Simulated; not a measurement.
## Anharmonic phonons and stability of Ce (Fm-3m)

The structure is cubic, space group Fm-3m (No. 225). Conventional cell: a = 4.578 Å, b = 4.578 Å, c = 4.578 Å, α = 90.00°, β = 90.00°, γ = 90.00°. Ce has 12 Ce at 3.24 Å nearest.

| Property | Result |
| --- | --- |
| method | DFT PBEsol, scalar-relativistic, plane waves, PAW; PAW set soft_1 |
| program | unnamed code |
| settings of one run | cutoff 420 eV, 10×10×10 k-mesh, Methfessel-Paxton occupations, smearing width 0.2 eV, search for lower states off, temperatures (150, 300, 450, 600, 1200) K, max frames 72, frequency error target 3 cm⁻¹ or %, atoms in the supercell 8, 2×2×2 supercell, PAW set soft 1 |
| cost | 5 runs, 41 min in all on 8 threads of Arm Neoverse V1, shared host (the runs of this entry) |
| notes | This run has no spin polarisation, although Ce can carry a moment. The pressure column includes 0.093 GPa of the lattice at rest on the supercell’s coarser k-mesh; in the Gaussian the ions’ motion adds +2.33 GPa at 1200 K, from the supercell’s own modes alone. The cell is held fixed, the 8-atom supercell samples only its own wavevectors, and linewidths are not included; the verdicts are statistical. The run has no spin polarisation although the cell holds an element with an open d or f shell; a magnetic state could change the volume and the force constants. |
| 150 K | stable; softest mode 41.1 cm⁻¹ (harmonic 39.9); pressure 0.254 GPa |
| 300 K | stable; softest mode 42.3 cm⁻¹ (harmonic 39.9); pressure 0.399 GPa |
| 450 K | stable; softest mode 42.4 cm⁻¹ (harmonic 39.9); pressure 0.635 GPa |
| 600 K | stable; softest mode 42.6 cm⁻¹ (harmonic 39.9); pressure 0.902 GPa |
| 1200 K | stable; softest mode 43.0 cm⁻¹ (harmonic 39.9); pressure 2.42 GPa |

At fixed cell Ce is judged stable at 150 K, stable at 300 K, stable at 450 K, stable at 600 K and stable at 1200 K. The crystal is harmonically stable on these wavevectors; at fixed cell its lowest frequency is 39.9 cm⁻¹ in the harmonic picture and 43.0 cm⁻¹ from the free energy at 1200 K.

[Hosts, paths, dates, database ids (printed as entryN), source tags and the programs' standing remarks are cut or masked in the printed files.]

[A step with changed settings may run another functional than the one named; its input shows which.]
